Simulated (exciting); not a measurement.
# Electron–core-hole interaction in the N K spectrum of Ba2NCl, part 2 of 2

How far do the exchange and direct terms reshape the N K edge of Ba2NCl?

exciting sodium; X-ray absorption, core-level Bethe-Salpeter equation, exchange and statically screened direct term, Tamm-Dancoff, all-electron LAPW+lo LDA.

So far. Step 3 (A richer basis for the empty states): Against the first ground state the total energy moves by -15 meV an atom and the gap by 0.00 eV.

### Step 4. Screening, kernels and BSE for N atom 4

The absorber has 6 Ba at 2.81 Å (octahedral, site symmetry -3m).

Contents of input.xml:

```
<input>
  <title>Ba2NCl</title>
  <structure speciespath="." autormt="false" epslat="1.0e-5">
    <crystal>
      <basevect>3.9044228594 2.2542195888 14.4525148117</basevect>
      <basevect>-3.9044228594 2.2542195888 14.4525148117</basevect>
      <basevect>0.0000000000 -4.5084391779 14.4525148117</basevect>
    </crystal>
    <species speciesfile="Ba.xml" rmt="2.464">
      <atom coord="0.7685441800 0.7685441800 0.7685441800"/>
      <atom coord="0.2314558200 0.2314558200 0.2314558200"/>
    </species>
    <species speciesfile="Cl.xml" rmt="2.300">
      <atom coord="0.0000000000 0.0000000000 0.0000000000"/>
    </species>
    <species speciesfile="N.xml" rmt="2.300">
      <atom coord="0.5000000000 0.5000000000 0.5000000000"/>
    </species>
  </structure>
  <groundstate do="skip" xctype="LDA_PW" ngridk="3 3 3" rgkmax="7" gmaxvr="14" nempty="8" swidth="0.001" maxscl="100" epsengy="1e-5"/>
  <xs xstype="BSE" ngridk="3 3 3" ngridq="3 3 3" vkloff="0.097 0.273 0.493" rgkmax="7" nempty="66" gqmax="3" lmaxapwwf="5" lmaxemat="2" broad="0.01654" tevout="true">
    <energywindow intv="13.242 14.859" points="439"/>
    <screening screentype="full" nempty="94"/>
    <BSE xas="true" xasspecies="3" xasatom="1" xasedge="K" bsetype="singlet" nstlxas="1 62"/>
    <qpointset>
      <qpoint>0 0 0</qpoint>
    </qpointset>
    <plan>
      <doonly task="xsgeneigvec"/>
      <doonly task="writepmatxs"/>
      <doonly task="scrgeneigvec"/>
      <doonly task="scrwritepmat"/>
      <doonly task="screen"/>
      <doonly task="scrcoulint"/>
      <doonly task="exccoulint"/>
    </plan>
  </xs>
</input>
```

Contents of input.xml for the last start (plan only):

```
  <plan>
    <doonly task="bse"/>
  </plan>
```

The run is started by

```
> OMP_NUM_THREADS=1 mpirun -n 4 exciting
> OMP_NUM_THREADS=4 exciting
```

Numbers of over 12 decimals in the logs are rounded to 6 here.

The program printed:

```text
| EXCITING SODIUM started for task xsgeneigvec ( 301)                          =
One-shot GS runs for BSE calculations
One-shot GS runs for k+qmt/2 grids
Info(xsgeneigvec): Generating eigenvectors for Q-point      1
Info(xsgeneigvec): Generation of eigenvectors finished
| EXCITING SODIUM started for task writepmatxs ( 320)                          =
Info(writepmatxs): Momentum matrix elements finished
| EXCITING SODIUM started for task scrgeneigvec ( 401)                         =
One-shot GS runs for BSE calculations
One-shot GS runs for k+qmt/2 grids
Info(xsgeneigvec): Generating eigenvectors for Q-point      1
Using screening GS parameters.
Info(xsgeneigvec): Generation of eigenvectors finished
| EXCITING SODIUM started for task scrwritepmat ( 420)                         =
Info(writepmatxs): Momentum matrix elements finished
Info(scrwritepmat): Momentum matrix elements for screening finished
| EXCITING SODIUM started for task screen ( 430)                               =
Info(screenlauncher): Calculating screening for unshifted q-grid.
Info(screenlauncher): Number of q points:       6
Info(screenlauncher): lowest (partially)  unoccupied state:     27
Info(screenlauncher): highest (partially) occupied state  :     26
Info(screenlauncher): number of occupied states considered:   26
Info(screenlauncher): number of unoccupied states considered:   95
Info(screenlauncher): Starting loop over q-points
Info(screenlauncher): Screening for unshifted q-grid finished
Info(screenlauncher): Screening finished
| EXCITING SODIUM started for task scrcoulint ( 440)                           =
Info(scrcoulintlauncher): Setting up screened Coulomb interaction matrix W.
Info(scrcoulintlauncher): Using momentum transfer vectors from list :   1 to  1
Info(scrcoulintlauncher): Calculating screened Coulomb interaction matrix W
Info(scrcoulintlauncher): Momentum transfer list index: iqmt=  1
Info(scrcoulintlauncher): Momentum transfer: vqmtl=   0.000   0.000   0.000
Info(scrcoulintlauncher): Calculating RR block of W
Info(scrcoulint): Inspecting occupations...
Info(setranges_modxs): Number of non-reduced k-points:       27
Info(setranges_modxs): Number of states considered:       93
Info(setranges_modxs): Number of (partially) occupied states:        2
Info(setranges_modxs): Highest (partially) occupied states:       26
Info(setranges_modxs): Number of (partially) unoccupied states:       67
Info(setranges_modxs): Lowest (partially) unoccupied states:       27
Info(scrcoulint): Selecting transitions...
Info(select_transitions): Inspecting transitions in the  band interval:
  lowest occupied state:   1
  highest occupied state:   2
  lowest unoccupied state:  27
  highest unoccupied state:  88
  Opening gap with a scissor of:      0.000/H      0.000/eV
Info(select_transitions): Number of participating transitions:    3348
Info(scrcoulint): Size of file SCCLI will be about     0.086607 GB
Info(scrcoulint): Using q-grid
Info(scrcoulint): Number of reduced q-points:      6
Info(scrcoulint): Number of non-reduced q-points:     27
Info(scrcoulint): Calculating W(G1,G2,qr) fourier coefficients
Info(scrcoulint): Calculating W matrix elements
Info(scrcoulintlauncher): Screened coulomb interaction finished for iqmt=   1
| EXCITING SODIUM started for task exccoulint ( 441)                           =
Info(exccoulintlauncher): Setting up exchange interaction matrix V.
Info(exccoulintlauncher): Using momentum transfer vectors from list :   1 to  1
Info(exccoulintlauncher):Calculating exchange interaction matrix V
Info(exccoulintlauncher): Momentum transfer list index: iqmt=  1
Info(exccoulintlauncher): Momentum transfer: vqmtl=   0.000   0.000   0.000
Info(exccoulintlauncher): Calculating RR block of V
Info(exccoulint): Inspecting occupations...
Info(setranges_modxs): Number of non-reduced k-points:       27
Info(setranges_modxs): Number of states considered:       93
Info(setranges_modxs): Number of (partially) occupied states:        2
Info(setranges_modxs): Highest (partially) occupied states:       26
Info(setranges_modxs): Number of (partially) unoccupied states:       67
Info(setranges_modxs): Lowest (partially) unoccupied states:       27
Info(exccoulint): Selecting transitions...
Info(select_transitions): Inspecting transitions in the  band interval:
  lowest occupied state:   1
  highest occupied state:   2
  lowest unoccupied state:  27
  highest unoccupied state:  88
  Opening gap with a scissor of:      0.000/H      0.000/eV
Info(select_transitions): Number of participating transitions:    3348
Info(exccoulint): Size of file EXCLI will be about     0.086607 GB
Info(exccoulint): Generating plane wave matrix elements for momentum transfer iqmt=   1
  Timing (in seconds)	   :     833.310
Info(exccoulint): Generating V matrix elements
Info(exccoulint): Zeroing Coulomb potential at G+qmt index:  1
Info(exccoulintlauncher): Exchange interaction finished for iqmt=   1
| EXCITING SODIUM started for task bse ( 445)                                  =
Info(bselauncher): Init time:    1.591174
Info(bselauncher): Setting up and diagonalizing BSE Hamiltonian.
Info(bselauncher): Using momentum transfer vectors from list :   1 to  1
Info(bselauncher): Distributing qmt-points over   1 processes.
Info(bselauncher): BSE type: singlet
Info(bselauncher): Momentum transfer list index: iqmt=  1
Info(bselauncher): Momentum transfer: vqmtl=   0.000   0.000   0.000
Info(bse): Inspecting occupations...
Info(setranges_modxs): Number of non-reduced k-points:       27
Info(setranges_modxs): Number of states considered:       93
Info(setranges_modxs): Number of (partially) occupied states:        2
Info(setranges_modxs): Highest (partially) occupied states:       26
Info(setranges_modxs): Number of (partially) unoccupied states:       67
Info(setranges_modxs): Lowest (partially) unoccupied states:       27
Info(select_transitions): Inspecting transitions in the  band interval:
  lowest occupied state:   1
  highest occupied state:   2
  lowest unoccupied state:  27
  highest unoccupied state:  88
  Opening gap with a scissor of:      0.000/H      0.000/eV
Info(select_transitions): Number of participating transitions:    3348
Info(bse): Selecting transitions...
Info(bse):bsegap (eV):   372.153944
Info(bse): Assembling BSE matrix
  RR/RA blocks of global BSE-Hamiltonian:
  Size of the Hamiltonian:    3348
  Number of k-points:      27
  Distributing matrix to   1 processes
  Local matrix shape   3348 x  3348
Info(bse): max local RAM needed for BSE matrices ~     0.167029 GB
Info(setup_bse_block): Setting up RR part of hamiltonian
Info(setup_bse_block): Singlet spin state
Info(bse): Diagonalizing RR Hamiltonian (TDA)
Info(bse): Invoking Lapack routine ZHEEVR
      3348 eigen solutions found in the interval:
         i1=       1 i2=    3348
Info(bse): Writing excition energies and oscillator strengths to text file.
Info(makespectrum_dist): Making spectrum using formula for coupling with time reversed AR basis.
Info(makespectrum_dist): Using formalism for vanishing momentum transfer.
Info(writederived): Writing quantities derived from the macroscopic dielectric function.
Info(bselauncher): Spectrum finished for iqmt=  1
Info(bselauncher): All done for BSE type singlet
```

Run time: 34 min. Hardware: 4 MPI ranks of Intel Xeon at 2.70GHz, shared host.

Wall time by task: xsgeneigvec 9.4 s, writepmatxs 9.8 s, scrgeneigvec 7.6 s, scrwritepmat 7.6 s, screen 4.6 min, scrcoulint 14 min, exccoulint 14 min, bse 48 s.

The N K spectrum of N atom 4 (energy from the Kohn–Sham onset, core level to the lowest empty state found on the meshes used, 372.15 eV; the shifted mesh sets it, since it comes nearer the band minimum than the ground-state mesh; Im ε scaled to the maximum of the singlet run; cut below the end of the band set):

```csv
E (eV),isotropic,ε ⊥ c,ε ∥ c
-3.5,0.02,0.02,0.03
-3.0,0.03,0.03,0.03
-2.5,0.04,0.03,0.04
-2.0,0.05,0.04,0.06
-1.5,0.07,0.06,0.08
-1.0,0.10,0.09,0.13
-0.5,0.20,0.16,0.27
0.0,0.39,0.31,0.54
0.5,0.66,0.55,0.88
1.0,0.98,0.89,1.16
1.5,0.84,0.85,0.81
2.0,0.67,0.73,0.55
2.5,0.59,0.67,0.42
3.0,0.55,0.61,0.43
3.5,0.54,0.57,0.47
4.0,0.54,0.53,0.57
4.5,0.51,0.48,0.56
5.0,0.46,0.43,0.51
5.5,0.43,0.38,0.54
6.0,0.40,0.37,0.44
6.5,0.47,0.48,0.44
7.0,0.48,0.51,0.42
7.5,0.31,0.33,0.28
8.0,0.19,0.20,0.17
8.5,0.18,0.20,0.15
9.0,0.24,0.27,0.19
9.5,0.22,0.24,0.17
10.0,0.20,0.23,0.14
10.5,0.20,0.24,0.13
11.0,0.23,0.25,0.17
11.5,0.22,0.21,0.25
12.0,0.20,0.17,0.26
12.5,0.17,0.14,0.24
13.0,0.16,0.13,0.22
13.5,0.15,0.13,0.19
14.0,0.14,0.13,0.16
14.5,0.15,0.14,0.16
15.0,0.15,0.14,0.17
15.5,0.16,0.16,0.14
16.0,0.15,0.15,0.14
16.5,0.14,0.15,0.13
17.0,0.16,0.16,0.14
17.5,0.17,0.17,0.17
18.0,0.18,0.16,0.20
18.5,0.18,0.18,0.17
19.0,0.22,0.24,0.17
19.5,0.21,0.22,0.18
20.0,0.21,0.20,0.23
20.5,0.20,0.16,0.27
21.0,0.15,0.12,0.20
21.5,0.13,0.12,0.15
```

Maxima (height): 1.1 eV (1.00), 3.8 eV (0.55), 6.8 eV (0.50), 9.1 eV (0.24), 11.1 eV (0.23), 15.6 eV (0.16) and 19.2 eV (0.22).

The Hamiltonian has 3348 rows. The lowest groups of eigenvalues and the brightest ones, on the scale above. Core spinors bring spin-forbidden partners, so dark means forbidden by spin or by symmetry, and the shifted mesh splits states that symmetry would keep together:

```csv
energy (eV),states within 10 meV,relative strength
-0.671,2,0.0077
-0.624,2,0.0070
-0.319,2,0.012
-0.155,2,0.24
-0.101,2,0.021
-0.083,2,0.090
0.468,1,0.47
0.896,1,0.58
1.028,1,1.00
1.115,1,0.63
1.132,2,0.46
1.160,2,0.43
1.773,3,0.25
```

### Step 5. Independent particles

input.xml: that of step 4 with these lines changed.

```diff
@@ -23,3 +23,3 @@
     <screening screentype="full" nempty="94"/>
-    <BSE xas="true" xasspecies="3" xasatom="1" xasedge="K" bsetype="singlet" nstlxas="1 62"/>
+    <BSE xas="true" xasspecies="3" xasatom="1" xasedge="K" bsetype="IP" nstlxas="1 62"/>
     <qpointset>
@@ -28,9 +28,3 @@
     <plan>
-      <doonly task="xsgeneigvec"/>
-      <doonly task="writepmatxs"/>
-      <doonly task="scrgeneigvec"/>
-      <doonly task="scrwritepmat"/>
-      <doonly task="screen"/>
-      <doonly task="scrcoulint"/>
-      <doonly task="exccoulint"/>
+      <doonly task="bse"/>
     </plan>
```

The run is started by

```
> OMP_NUM_THREADS=4 exciting
```

The program printed:

```text
| EXCITING SODIUM started for task bse ( 445)                                  =
Info(bselauncher): Init time:    1.514846
Info(bselauncher): Setting up and diagonalizing BSE Hamiltonian.
Info(bselauncher): Using momentum transfer vectors from list :   1 to  1
Info(bselauncher): Distributing qmt-points over   1 processes.
Info(bselauncher): BSE type: IP
Info(bselauncher): Momentum transfer list index: iqmt=  1
Info(bselauncher): Momentum transfer: vqmtl=   0.000   0.000   0.000
Info(bse): Inspecting occupations...
Info(setranges_modxs): Number of non-reduced k-points:       27
[...]
highest unoccupied state:  88
  Opening gap with a scissor of:      0.000/H      0.000/eV
Info(select_transitions): Number of participating transitions:    3348
Info(bse): Selecting transitions...
Info(bse):bsegap (eV):   372.153944
Info(bse): IP requested, nothing much to do
Info(bse): Writing excition energies and oscillator strengths to text file.
Info(makespectrum_dist): Making spectrum using formula for coupling with time reversed AR basis.
Info(makespectrum_dist): Using formalism for vanishing momentum transfer.
Info(writederived): Writing quantities derived from the macroscopic dielectric function.
Info(bselauncher): Spectrum finished for iqmt=  1
Info(bselauncher): All done for BSE type IP
```

Elapsed: 3 s, on 4 threads.

Maxima (height): 2.7 eV (0.53), 5.3 eV (0.49), 6.1 eV (0.51), 8.3 eV (0.66) and 21.0 eV (0.32); 4 lower ones aren't listed. Against the singlet run the r.m.s. difference is 59 %. Moving the earlier curve by +1.7 eV leaves 32 %. The highest maximum lies at 8.3 eV (0.66), against 1.1 eV (1.00).

### Step 6. Exchange alone

input.xml: that of step 5 with these lines changed.

```diff
@@ -23,3 +23,3 @@
     <screening screentype="full" nempty="94"/>
-    <BSE xas="true" xasspecies="3" xasatom="1" xasedge="K" bsetype="IP" nstlxas="1 62"/>
+    <BSE xas="true" xasspecies="3" xasatom="1" xasedge="K" bsetype="RPA" nstlxas="1 62"/>
     <qpointset>
```

The run is started by

```
> OMP_NUM_THREADS=4 exciting
```

The program printed:

```text
| EXCITING SODIUM started for task bse ( 445)                                  =
Info(bselauncher): Init time:    1.448906
Info(bselauncher): Setting up and diagonalizing BSE Hamiltonian.
Info(bselauncher): Using momentum transfer vectors from list :   1 to  1
Info(bselauncher): Distributing qmt-points over   1 processes.
Info(bselauncher): BSE type: RPA
Info(bselauncher): Momentum transfer list index: iqmt=  1
Info(bselauncher): Momentum transfer: vqmtl=   0.000   0.000   0.000
Info(bse): Inspecting occupations...
Info(setranges_modxs): Number of non-reduced k-points:       27
[...]
Info(setup_bse_block): Setting up RR part of hamiltonian
Info(setup_bse_block): Using RPA approximation
Info(bse): Diagonalizing RR Hamiltonian (TDA)
Info(bse): Invoking Lapack routine ZHEEVR
      3348 eigen solutions found in the interval:
         i1=       1 i2=    3348
Info(bse): Writing excition energies and oscillator strengths to text file.
Info(makespectrum_dist): Making spectrum using formula for coupling with time reversed AR basis.
Info(makespectrum_dist): Using formalism for vanishing momentum transfer.
Info(writederived): Writing quantities derived from the macroscopic dielectric function.
Info(bselauncher): Spectrum finished for iqmt=  1
Info(bselauncher): All done for BSE type RPA
```

It took 48 s on 4 threads.

Maxima (height): 2.7 eV (0.50), 6.2 eV (0.50), 8.3 eV (0.68), 10.0 eV (0.32) and 21.0 eV (0.33); 3 lower ones aren't listed. The spectrum differs from the independent-particle run by 4 % r.m.s.

### Step 7. Local-field cutoff

Changed against the first singlet run: cutoff of the kernels (bohr⁻¹) from 3 to 2.

input.xml: that of step 6 with these lines changed.

```diff
@@ -20,6 +20,6 @@
   <groundstate do="skip" xctype="LDA_PW" ngridk="3 3 3" rgkmax="7" gmaxvr="14" nempty="8" swidth="0.001" maxscl="100" epsengy="1e-5"/>
-  <xs xstype="BSE" ngridk="3 3 3" ngridq="3 3 3" vkloff="0.097 0.273 0.493" rgkmax="7" nempty="66" gqmax="3" lmaxapwwf="5" lmaxemat="2" broad="0.01654" tevout="true">
+  <xs xstype="BSE" ngridk="3 3 3" ngridq="3 3 3" vkloff="0.097 0.273 0.493" rgkmax="7" nempty="66" gqmax="2" lmaxapwwf="5" lmaxemat="2" broad="0.01654" tevout="true">
     <energywindow intv="13.242 14.859" points="439"/>
     <screening screentype="full" nempty="94"/>
-    <BSE xas="true" xasspecies="3" xasatom="1" xasedge="K" bsetype="RPA" nstlxas="1 62"/>
+    <BSE xas="true" xasspecies="3" xasatom="1" xasedge="K" bsetype="singlet" nstlxas="1 62"/>
     <qpointset>
@@ -28,3 +28,6 @@
     <plan>
-      <doonly task="bse"/>
+      <doonly task="xsgeneigvec"/>
+      <doonly task="screen"/>
+      <doonly task="scrcoulint"/>
+      <doonly task="exccoulint"/>
     </plan>
```

Contents of input.xml for the last start (plan only):

```
  <plan>
    <doonly task="bse"/>
  </plan>
```

The run is started by

```
> OMP_NUM_THREADS=1 mpirun -n 4 exciting
> OMP_NUM_THREADS=4 exciting
```

The program printed:

```text
| EXCITING SODIUM started for task xsgeneigvec ( 301)                          =
One-shot GS runs for BSE calculations
One-shot GS runs for k+qmt/2 grids
Info(xsgeneigvec): Generating eigenvectors for Q-point      1
Info(xsgeneigvec): Generation of eigenvectors finished
| EXCITING SODIUM started for task screen ( 430)                               =
Info(screenlauncher): Calculating screening for unshifted q-grid.
Info(screenlauncher): Number of q points:       6
Info(screenlauncher): lowest (partially)  unoccupied state:     27
[...]
Info(setup_bse_block): Setting up RR part of hamiltonian
Info(setup_bse_block): Singlet spin state
Info(bse): Diagonalizing RR Hamiltonian (TDA)
Info(bse): Invoking Lapack routine ZHEEVR
      3348 eigen solutions found in the interval:
         i1=       1 i2=    3348
Info(bse): Writing excition energies and oscillator strengths to text file.
Info(makespectrum_dist): Making spectrum using formula for coupling with time reversed AR basis.
Info(makespectrum_dist): Using formalism for vanishing momentum transfer.
Info(writederived): Writing quantities derived from the macroscopic dielectric function.
Info(bselauncher): Spectrum finished for iqmt=  1
Info(bselauncher): All done for BSE type singlet
```

Run time: 15 min. Hardware: 4 MPI ranks.

Wall time by task: xsgeneigvec 11 s, screen 2.9 min, scrcoulint 7 min, exccoulint 4.1 min, bse 51 s.

These settings are cheaper. Against the singlet run the r.m.s. difference is 9 %. The highest maximum lies at 1.1 eV (0.89), against 1.1 eV (1.00). The kernels miss the short-range part of the Coulomb interaction, its components above their cutoff.

```csv
E (eV),first run,this run
-3.0,0.03,0.03
-2.0,0.05,0.04
-1.0,0.10,0.09
0.0,0.39,0.34
1.0,0.98,0.87
2.0,0.67,0.61
3.0,0.55,0.51
4.0,0.54,0.51
5.0,0.46,0.45
6.0,0.40,0.39
7.0,0.48,0.51
8.0,0.19,0.21
9.0,0.24,0.25
10.0,0.20,0.21
11.0,0.23,0.24
12.0,0.20,0.22
13.0,0.16,0.17
14.0,0.14,0.16
15.0,0.15,0.16
16.0,0.15,0.16
17.0,0.16,0.17
18.0,0.18,0.19
19.0,0.22,0.24
20.0,0.21,0.24
21.0,0.15,0.18
```

### Step 8. The levels of theory side by side

```csv
level,curve passes 0.15 (eV),highest maximum (eV),its height
IP,1.1,8.3,0.66
RPA,1.2,8.3,0.68
singlet,-0.7,1.1,1.00
```

```csv
E (eV),IP,RPA,singlet
-3.0,0.01,0.01,0.03
-2.0,0.02,0.02,0.05
-1.0,0.03,0.02,0.10
0.0,0.05,0.05,0.39
1.0,0.14,0.13,0.98
2.0,0.37,0.33,0.67
3.0,0.49,0.46,0.55
4.0,0.44,0.42,0.54
5.0,0.48,0.46,0.46
6.0,0.51,0.49,0.40
7.0,0.40,0.40,0.48
8.0,0.58,0.57,0.19
9.0,0.32,0.34,0.24
10.0,0.31,0.32,0.20
11.0,0.26,0.26,0.23
12.0,0.29,0.30,0.20
13.0,0.26,0.26,0.16
14.0,0.21,0.22,0.14
15.0,0.19,0.20,0.15
16.0,0.19,0.20,0.15
17.0,0.17,0.18,0.16
18.0,0.19,0.19,0.18
19.0,0.19,0.19,0.22
20.0,0.27,0.27,0.21
21.0,0.32,0.33,0.15
```

### Step 9. Outcome

```yaml
absorber_and_edge: N K, atom 4
surroundings: 6 Ba at 2.81 Å (octahedral, site symmetry -3m)
first_bright_state: -0.15 eV from the Kohn–Sham onset, on this mesh
highest_maximum: 1.1 eV
cost_of_the_bse_run: 34 min on 4 MPI ranks of Intel Xeon at 2.70GHz, shared host; the last task ran on as many threads
```

What this shows: Is a core exciton bound? Undecided on this mesh: the first bright state (over 5 % of the brightest) lies at -0.15 eV from the Kohn–Sham onset; weaker or dark states reach down to -0.67 eV. Exchange alone changes the independent-particle spectrum by 4 % r.m.s. Binding energies aren't converged on 27 k points, and fine structure above the first lines is partly noise of the mesh. The kernel cutoff is low for a compact core orbital, so the effect of exchange is a lower bound. The zero comes from the shifted mesh, which comes near the band minimum without meeting it. The Kohn–Sham onset, 372 eV, is no photon energy: the scale needs a rigid shift. Bands and screening come from semilocal DFT, whose small gap overscreens. Vibrations and energy-dependent lifetimes are left out. The structure is a Materials Project entry, computed there, and may be a hypothetical form.

[Banner, clock and machine lines of the logs are left out without a mark of their own.]

[Logs are printed without paths, hosts, clocks, repeated set-up lines and the standing remarks that a program may print on its own settings, such as how far it seeks lower states.]

[Hosts, paths, dates, database ids (printed as entryN), source tags and the programs' standing remarks are cut or masked in the printed files.]
